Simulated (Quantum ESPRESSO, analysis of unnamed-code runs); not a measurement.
**AlP (F-43m):H_i (+1), modes by finite differences (Quantum ESPRESSO)**

Aim: the highest vibrational modes at H_i in AlP (F-43m), charge +1, from forces under small displacements. Model: a cell of 54 host atoms with 1 H put in.

Method: Quantum ESPRESSO plane-wave DFT, PBE, PseudoDojo 0.4.1 SR PBE standard potentials; relaxation and finite-displacement force constants of a defect supercell, in Quantum ESPRESSO 7.5.

## Step 1: Set-up

The cell holds 55 atoms: 27 Al, 27 P and 1 H. Its edges and angles: a = 11.681 Å, b = 11.681 Å, c = 11.681 Å, α = 60.0°, β = 60.0°, γ = 60.0°. It derives from AlP. Nearest the centre at fractional (0.375, 0.375, 0.542): H55 at 0.03 Å, Al29 at 1.18 Å, P28 at 1.19 Å, Al33 at 2.97 Å, Al27 at 2.99 Å, P12 at 3.00 Å, Al45 at 3.01 Å, P30 at 3.01 Å. The cell carries charge +1.

The host's cell was relaxed beforehand at this level; the supercell's shortest repeat is 11.7 Å, and it is sampled at the zone centre.

## Step 2: Relaxation

Harmonic modes want a structure without forces; the start is slightly displaced and has no symmetry.

pw.in reads:

```
&CONTROL
  calculation = 'relax'
  prefix = 'pwscf'
  outdir = './tmp'
  pseudo_dir = './pseudo'
  tprnfor = .true.
  disk_io = 'low'
  nstep = 90
  forc_conv_thr = 0.00047
  etot_conv_thr = 0.0001
/
&SYSTEM
  ibrav = 0
  nat = 55
  ntyp = 3
  ecutwfc = 72
  nbnd = 116
  occupations = 'smearing'
  smearing = 'fd'
  degauss = 0.00073499
  tot_charge = 1
  nosym = .true.
/
&ELECTRONS
  conv_thr = 6d-08
  electron_maxstep = 100
  mixing_beta = 0.5
/
&IONS
  ion_dynamics = 'bfgs'
/
ATOMIC_SPECIES
Al    26.9815 Al.upf
P     30.9738 P.upf
H      1.0080 H.upf
CELL_PARAMETERS angstrom
   0.0000000000    8.2599258732    8.2599258732
   8.2599258732    0.0000000000    8.2599258732
   8.2599258732    8.2599258732    0.0000000000
ATOMIC_POSITIONS crystal
Al     0.0000212268   -0.0005190603    0.0005212942
P      0.0828287354    0.0820371041    0.0830122505
Al     0.0007153803   -0.0016092258    0.3350517798
P      0.0846655523    0.0826492201    0.4162239994
Al    -0.0009671401    0.0009140189    0.6659440797
P      0.0810659400    0.0847696979    0.7498263039
Al    -0.0011168835    0.3311056317   -0.0012249130
P      0.0826422639    0.4178503514    0.0817227239
Al    -0.0025972767    0.3313601821    0.3355911440
P      0.0838813113    0.4163244575    0.4160306112
Al     0.0000670679    0.3314892778    0.6657320003
P      0.0842978104    0.4142357091    0.7509621116
Al     0.0003026460    0.6653042041    0.0013034033
P      0.0835929736    0.7498561873    0.0832742957
Al     0.0024152936    0.6667189922    0.3310563102
P      0.0856268298    0.7479232501    0.4159338066
Al     0.0030909599    0.6649599680    0.6672084570
P      0.0850135797    0.7493670202    0.7484550749
Al     0.3340644311   -0.0008518930    0.0005090652
P      0.4167534829    0.0820195165    0.0858588697
Al     0.3328437607    0.0007206916    0.3329815408
P      0.4170404869    0.0826032218    0.4152408365
Al     0.3323553557   -0.0014255448    0.6697243639
P      0.4161664739    0.0802152979    0.7516749674
Al     0.3348069221    0.3341424799   -0.0016502616
P      0.4154089134    0.4172550873    0.0839968681
Al     0.3345552267    0.3313341479    0.3348781646
P      0.4171528989    0.4159611156    0.4168207351
Al     0.3324904344    0.3341553093    0.6654864231
P      0.4187212833    0.4157980567    0.7500630678
Al     0.3336535436    0.6657292543    0.0008935676
P      0.4162361450    0.7514899422    0.0837540494
Al     0.3332873606    0.6636468659    0.3340088759
P      0.4174211448    0.7476112561    0.4153592595
Al     0.3344674058    0.6640221874    0.6696090653
P      0.4178673683    0.7496946090    0.7491723113
Al     0.6672776940    0.0006646433   -0.0009849961
P      0.7485174521    0.0846720882    0.0829387291
Al     0.6659130894    0.0012254443    0.3321719698
P      0.7518366712    0.0818466881    0.4165952656
Al     0.6659412261    0.0005100455    0.6663188015
P      0.7511160923    0.0828761570    0.7468292752
Al     0.6677826686    0.3290464256    0.0004214365
P      0.7492524953    0.4188288168    0.0825454180
Al     0.6662865446    0.3359819057    0.3309225679
P      0.7483824658    0.4177867697    0.4181646993
Al     0.6669239039    0.3350711263    0.6646385558
P      0.7497261523    0.4154998905    0.7501808861
Al     0.6672163846    0.6683997827   -0.0028700629
P      0.7510290653    0.7489951321    0.0840583787
Al     0.6664918654    0.6658240901    0.3329148752
P      0.7493797030    0.7500756401    0.4166054803
Al     0.6686876772    0.6676494195    0.6631804264
P      0.7499586550    0.7506539286    0.7481271139
H      0.3722126097    0.3774087153    0.5418138867
K_POINTS gamma
```

On the command line:

```sh
> OMP_NUM_THREADS=1 mpirun -n 4 pw.x -in pw.in > pw.out
```

Log:

```text
[shortened: banners, details of potentials and solvers, and blank lines are left out]
     gamma-point specific algorithms are used
     bravais-lattice index     =            0
     lattice parameter (alat)  =      22.0745  a.u.
     unit-cell volume          =    7605.9777 (a.u.)^3
     number of atoms/cell      =           55
     number of atomic types    =            3
     number of electrons       =       216.00
     number of Kohn-Sham states=          116
     kinetic-energy cutoff     =      72.0000  Ry
     charge density cutoff     =     288.0000  Ry
     scf convergence threshold =      6.0E-08
     mixing beta               =       0.5000
     number of iterations used =            8  plain     mixing
     energy convergence thresh.=      1.0E-04
     force convergence thresh. =      4.7E-04
     Exchange-correlation= PBE
                           (   1   4   3   4   0   0   0)
     nstep                     =           90
     crystal axes: (cart. coord. in units of alat)
               a(1) = (   0.000000   0.707107   0.707107 )
               a(2) = (   0.707107   0.000000   0.707107 )
               a(3) = (   0.707107   0.707107   0.000000 )
     PseudoPot. # 1 for Al read from file:
     Al.upf
     Pseudo is Norm-conserving + core correction, Zval =  3.0
     PseudoPot. # 2 for P  read from file:
     P.upf
     Pseudo is Norm-conserving + core correction, Zval =  5.0
     PseudoPot. # 3 for H  read from file:
     H.upf
     Pseudo is Norm-conserving, Zval =  1.0
     atomic species   valence    mass     pseudopotential
     Al                3.00    26.98150     Al( 1.00)
     P                 5.00    30.97380     P ( 1.00)
     H                 1.00     1.00800     H ( 1.00)
     No symmetry found
     site n.     atom                  positions (alat units)
         1        Al     tau(   1) = (   0.0000016   0.0003836  -0.0003520  )
         2        P      tau(   2) = (   0.1167075   0.1172673   0.1165778  )
         3        Al     tau(   3) = (   0.2357795   0.2374232  -0.0006320  )
         4        P      tau(   4) = (   0.3527566   0.3541824   0.1183094  )
[...]
number of k points=     1  Fermi-Dirac smearing, width (Ry)=  0.0007
                       cart. coord. in units 2pi/alat
        k(    1) = (   0.0000000   0.0000000   0.0000000), wk =   2.0000000
     Dense  grid:   313777 G-vectors     FFT dimensions: ( 120, 120, 120)
     starting charge     216.9302, renormalised to     216.0000
     Self-consistent Calculation
     iteration #  1     ecut=    72.00 Ry     beta= 0.50
     total energy              =    -501.42389762 Ry
     estimated scf accuracy    <       3.19468916 Ry
     iteration #  2     ecut=    72.00 Ry     beta= 0.50
     total energy              =    -501.98294045 Ry
     estimated scf accuracy    <       0.34493362 Ry
     iteration #  3     ecut=    72.00 Ry     beta= 0.50
     c_bands:  1 eigenvalues not converged
     total energy              =    -502.03469902 Ry
     estimated scf accuracy    <       0.09533039 Ry
[...]
c_bands:  1 eigenvalues not converged
[...]
estimated scf accuracy    <       0.00000033 Ry
[... 131 further cycles ...]
     iteration #  4     ecut=    72.00 Ry     beta= 0.50
     total energy              =    -502.37183987 Ry
     estimated scf accuracy    <       0.00000002 Ry
     iteration #  5     ecut=    72.00 Ry     beta= 0.50
     total energy              =    -502.37183987 Ry
     estimated scf accuracy    <          1.8E-09 Ry
     iteration #  6     ecut=    72.00 Ry     beta= 0.50
     End of self-consistent calculation
          k = 0.0000 0.0000 0.0000 ( 39172 PWs)   bands (ev):
    -6.6151  -6.0703  -5.5252  -5.4470  -5.4454  -5.3878  -5.3839  -5.3832
    -5.3553  -5.1566  -5.0450  -5.0439  -5.0321  -5.0039  -5.0036  -4.6156
    -4.4469  -4.4463  -4.3439  -4.3384  -4.3378  -4.3350  -4.3220  -4.3214
    -4.2985  -4.2980  -4.2960  -0.9411  -0.1157  -0.0804  -0.0788   0.0198
[...]
the Fermi energy is     5.7854 ev
!    total energy              =    -502.37183988 Ry
     estimated scf accuracy    <          3.8E-10 Ry
     smearing contrib. (-TS)   =       0.00000000 Ry
     internal energy E=F+TS    =    -502.37183988 Ry
     The total energy is F=E-TS. E is the sum of the following terms:
     one-electron contribution =      82.35539622 Ry
     hartree contribution      =      52.89179941 Ry
     xc contribution           =    -170.23715001 Ry
     ewald contribution        =    -467.38188550 Ry
     convergence has been achieved in   6 iterations
     Forces acting on atoms (cartesian axes, Ry/au):
     atom    1 type  1   force =     0.00011606    0.00007083   -0.00014351
     atom    2 type  2   force =     0.00016084    0.00033145    0.00014660
     atom    3 type  1   force =     0.00007730    0.00024091    0.00052879
     atom    4 type  2   force =     0.00030230    0.00027911   -0.00018439
[...]
Total force =     0.002225     Total SCF correction =     0.000036
     Energy error            =      1.0E-05 Ry
     Gradient error          =      5.3E-04 Ry/Bohr
     number of scf cycles    =  19
     number of bfgs steps    =  18
     energy             old  =    -502.3718298168 Ry
     energy             new  =    -502.3718398752 Ry
     CASE: energy            _new < energy            _old
     new trust radius        =       0.0033658371 bohr
     new conv_thr            =       0.0000000006 Ry
ATOMIC_POSITIONS (crystal)
Al              -0.0005702278       -0.0012055252        0.0012966715
P                0.0827453873        0.0821618727        0.0846978210
Al              -0.0003843391       -0.0009954861        0.3346451909
P                0.0833076617        0.0824797698        0.4171578961
[...]
Self-consistent Calculation
     iteration #  1     ecut=    72.00 Ry     beta= 0.50
     total energy              =    -502.37184869 Ry
     estimated scf accuracy    <       0.00000327 Ry
     iteration #  2     ecut=    72.00 Ry     beta= 0.50
     total energy              =    -502.37184908 Ry
     estimated scf accuracy    <       0.00000058 Ry
     iteration #  3     ecut=    72.00 Ry     beta= 0.50
     total energy              =    -502.37184917 Ry
     estimated scf accuracy    <       0.00000013 Ry
[...]
estimated scf accuracy    <       0.00000001 Ry
     iteration #  5     ecut=    72.00 Ry     beta= 0.50
     total energy              =    -502.37184919 Ry
     estimated scf accuracy    <          2.7E-09 Ry
     iteration #  6     ecut=    72.00 Ry     beta= 0.50
     total energy              =    -502.37184919 Ry
     estimated scf accuracy    <          8.4E-10 Ry
     iteration #  7     ecut=    72.00 Ry     beta= 0.50
     End of self-consistent calculation
          k = 0.0000 0.0000 0.0000 ( 39172 PWs)   bands (ev):
    -6.6148  -6.0707  -5.5248  -5.4464  -5.4449  -5.3875  -5.3834  -5.3828
    -5.3569  -5.1569  -5.0445  -5.0432  -5.0330  -5.0040  -5.0036  -4.6159
    -4.4460  -4.4453  -4.3429  -4.3383  -4.3377  -4.3367  -4.3221  -4.3216
    -4.2990  -4.2988  -4.2969  -0.9416  -0.1153  -0.0793  -0.0777   0.0197
[...]
the Fermi energy is     5.7858 ev
!    total energy              =    -502.37184919 Ry
     estimated scf accuracy    <          9.8E-11 Ry
     smearing contrib. (-TS)   =       0.00000000 Ry
     internal energy E=F+TS    =    -502.37184919 Ry
     The total energy is F=E-TS. E is the sum of the following terms:
     one-electron contribution =      82.35669091 Ry
     hartree contribution      =      52.89109276 Ry
     xc contribution           =    -170.23710663 Ry
     ewald contribution        =    -467.38252623 Ry
     convergence has been achieved in   7 iterations
     Forces acting on atoms (cartesian axes, Ry/au):
     atom    1 type  1   force =     0.00006227    0.00011327   -0.00010123
     atom    2 type  2   force =     0.00011486    0.00029310    0.00013365
     atom    3 type  1   force =     0.00000788    0.00015159    0.00024138
     atom    4 type  2   force =     0.00021221    0.00022612   -0.00013576
[...]
Total force =     0.002030     Total SCF correction =     0.000018
     Energy error            =      9.3E-06 Ry
     Gradient error          =      3.8E-04 Ry/Bohr
     bfgs converged in  20 scf cycles and  19 bfgs steps
     (criteria: energy <  1.0E-04 Ry, force <  4.7E-04 Ry/Bohr)
     End of BFGS Geometry Optimization
     Final energy             =    -502.3718491861 Ry
Begin final coordinates
ATOMIC_POSITIONS (crystal)
Al              -0.0005702278       -0.0012055252        0.0012966715
P                0.0827453873        0.0821618727        0.0846978210
Al              -0.0003843391       -0.0009954861        0.3346451909
P                0.0833076617        0.0824797698        0.4171578961
[...]
End final coordinates
   JOB DONE.
```

It took 12 min on 4 MPI ranks of Arm Neoverse V1, shared host; peak memory 1.5 GiB.

Step by step:

| step | energy less that of the first step (eV) |
| --- | --- |
| 0 | 0.0000 |
| 1 | -3.2710 |
| 2 | -3.9868 |
| 3 | -4.1876 |
| 4 | -4.3291 |
| 5 | -4.3718 |
| 6 | -4.3817 |
| 7 | -4.3880 |
| 8 | -4.3905 |
| 9 | -4.3921 |
| 10 | -4.3937 |
| 11 | -4.3952 |
| 12 | -4.3965 |
| 13 | -4.3974 |
| 14 | -4.3982 |
| 15 | -4.3986 |
| 16 | -4.3989 |
| 17 | -4.3991 |
| 18 | -4.3992 |
| 19 | -4.3993 |

The atoms that moved most (Å):

| atom | dx | dy | dz | length |
| --- | --- | --- | --- | --- |
| Al29 | 0.313 | 0.338 | -0.322 | 0.562 |
| P28 | -0.227 | -0.240 | 0.230 | 0.403 |
| H55 | -0.087 | -0.105 | 0.106 | 0.173 |
| Al33 | 0.050 | -0.094 | 0.114 | 0.156 |
| Al27 | -0.084 | -0.107 | -0.036 | 0.140 |
| Al45 | -0.087 | 0.062 | 0.059 | 0.122 |
| Al7 | 0.050 | 0.039 | -0.001 | 0.064 |
| P32 | -0.051 | -0.029 | 0.020 | 0.062 |

From the first step to the last the energy fell by 4.399 eV, and the largest move was 0.56 Å (Al29).

## Step 3: Displaced atoms

Forces at +u and −u give one row of force constants by a central difference; the threshold is tighter, since small differences of forces are read.

6 atoms, the light atom and those nearest to it (Al27, P28, Al29, Al33, Al45 and H55) are moved by ±0.015 Å along x, y and z, one at a time: 36 runs. The first:

pw.in reads:

```
&CONTROL
  calculation = 'scf'
  prefix = 'pwscf'
  outdir = './tmp'
  pseudo_dir = './pseudo'
  tprnfor = .true.
  disk_io = 'low'
/
&SYSTEM
  ibrav = 0
  nat = 55
  ntyp = 3
  ecutwfc = 72
  nbnd = 116
  occupations = 'smearing'
  smearing = 'fd'
  degauss = 0.00073499
  tot_charge = 1
  nosym = .true.
/
&ELECTRONS
  conv_thr = 1d-09
  electron_maxstep = 100
  mixing_beta = 0.5
  startingpot = 'file'
  startingwfc = 'file'
/
ATOMIC_SPECIES
Al    26.9815 Al.upf
P     30.9738 P.upf
H      1.0080 H.upf
CELL_PARAMETERS angstrom
   0.0000000000    8.2599258732    8.2599258732
   8.2599258732    0.0000000000    8.2599258732
   8.2599258732    8.2599258732    0.0000000000
ATOMIC_POSITIONS crystal
Al    -0.0005702278   -0.0012055252    0.0012966715
P      0.0827453873    0.0821618727    0.0846978210
[... 9 atom lines left out ...]
P      0.0779903462    0.4169272320    0.7536059672
[... 11 atom lines left out ...]
P      0.4182127832    0.0770273436    0.7532066257
[... 3 atom lines left out ...]
P      0.4302675480    0.4307491137    0.3745946775
Al     0.3145208929    0.3131980378    0.7243295500
P      0.4179596069    0.4169846142    0.7535149172
[... 24 atom lines left out ...]
H      0.3775159687    0.3849111758    0.5237822739
K_POINTS gamma
```

Log:

```text
[shortened: banners, details of potentials and solvers, and blank lines are left out]
[banner, memory and clock lines left out]
     gamma-point specific algorithms are used
     bravais-lattice index     =            0
     lattice parameter (alat)  =      22.0745  a.u.
     unit-cell volume          =    7605.9777 (a.u.)^3
     number of atoms/cell      =           55
     number of atomic types    =            3
     number of electrons       =       216.00
     number of Kohn-Sham states=          116
     kinetic-energy cutoff     =      72.0000  Ry
     charge density cutoff     =     288.0000  Ry
     scf convergence threshold =      1.0E-09
     mixing beta               =       0.5000
     number of iterations used =            8  plain     mixing
     Exchange-correlation= PBE
                           (   1   4   3   4   0   0   0)
     crystal axes: (cart. coord. in units of alat)
               a(1) = (   0.000000   0.707107   0.707107 )
[...]
The initial density is read from file :
     ./tmp/pwscf.save/charge-density
     Self-consistent Calculation
     iteration #  1     ecut=    72.00 Ry     beta= 0.50
     total energy              =    -502.37145490 Ry
     estimated scf accuracy    <       0.00088259 Ry
     iteration #  2     ecut=    72.00 Ry     beta= 0.50
[...]
total energy              =    -502.37175169 Ry
     estimated scf accuracy    <          1.9E-09 Ry
     iteration # 11     ecut=    72.00 Ry     beta= 0.50
[...]
k = 0.0000 0.0000 0.0000 ( 39172 PWs)   bands (ev):
    -6.6193  -6.0786  -5.5251  -5.4471  -5.4433  -5.3866  -5.3837  -5.3805
[...]
the Fermi energy is     5.7849 ev
!    total energy              =    -502.37175169 Ry
     estimated scf accuracy    <          9.1E-11 Ry
[...]
convergence has been achieved in  11 iterations
     Forces acting on atoms (cartesian axes, Ry/au):
     atom    1 type  1   force =     0.00012598    0.00005309   -0.00016061
[...]
Total force =     0.008246     Total SCF correction =     0.000021
```

Elapsed: 49 s, on 4 MPI ranks; peak memory 1.6 GiB.

Force on H55 when it is itself moved (eV/Å):

| move | Fx | Fy | Fz |
| --- | --- | --- | --- |
| −x | 0.1010 | 0.0918 | -0.0933 |
| +x | -0.1170 | -0.1063 | 0.1079 |
| −y | 0.0920 | 0.0903 | -0.0882 |
| +y | -0.1062 | -0.1080 | 0.1037 |
| −z | -0.1076 | -0.1035 | 0.1110 |
| +z | 0.0937 | 0.0884 | -0.0932 |

The 36 runs took 29 min together.

## Step 4: The modes

The force constants among the moved atoms are symmetrised, corrected on the diagonal by the sum over all atoms, weighted by the masses and diagonalised.

Frequencies (cm⁻¹): 133, 138, 170, 238, 250, 266, 328, 337, 338, 357, 358, 361, 366, 380, 382, 444, 446, 2354.

The highest, neighbours within 1.3 cm⁻¹ together:

| mode (cm⁻¹) | modes | mostly on | share |
| --- | --- | --- | --- |
| 2354 | 1 | H55 | 0.98 |
| 445 | 2 | P28 and 4 Al | 0.78 |
| 382 | 1 | Al29 | 0.70 |
| 380 | 1 | Al29 | 0.73 |
| 366 | 1 | 3 Al atoms | 0.97 |
| 361 | 1 | 4 Al atoms | 0.90 |
| 358 | 2 | 4 Al atoms | 0.92 |
| 338 | 2 | 4 Al atoms | 0.96 |

With one mass changed (modes that lie mostly on that atom and can be followed):

| atom | new mass (u) | mode (cm⁻¹) | with the new mass (cm⁻¹) | old over new |
| --- | --- | --- | --- | --- |
| H55 | 2.014 | 2354 | 1685 | 1.397 |

## Step 5: Outcome

| Property | Result |
| --- | --- |
| atoms displaced | 6 |
| highest modes | 2354, 445 (2 modes), 382, 380 cm⁻¹ |
| highest mode lies on | H55, share 0.98 |

In words: The highest mode lies at 2354 cm⁻¹, with a share of 0.98 on H55. In the relaxed cell the nearest neighbours of H55 are P28 at 1.42 Å, Al29 at 1.91 Å and Al33 at 2.99 Å. A mass of 2.01 u on H55 moves the 2354 cm⁻¹ mode to 1685 cm⁻¹, a ratio of 1.397 against 1.414 for the atom alone on a fixed wall. The host's spectrum isn't part of this session; modes inside it are discrete here only because the other atoms are held. The runs told in this session's steps took 41 min of wall time together, on 4 MPI ranks. Limits: harmonic modes at zero temperature, one cell at the zone centre, and PBE's own bond lengths, which move frequencies by a few per cent; hydrogen in a bridge or a short hydrogen bond is strongly anharmonic, and modes on the outer displaced atoms depend on the cut.

[Logs are printed without paths, hosts, clocks, repeated set-up lines and the standing remarks that a program may print on its own settings, such as how far it seeks lower states.]

[Hosts, paths, dates, database ids (printed as entryN), source tags and the programs' standing remarks are cut or masked in the printed files.]
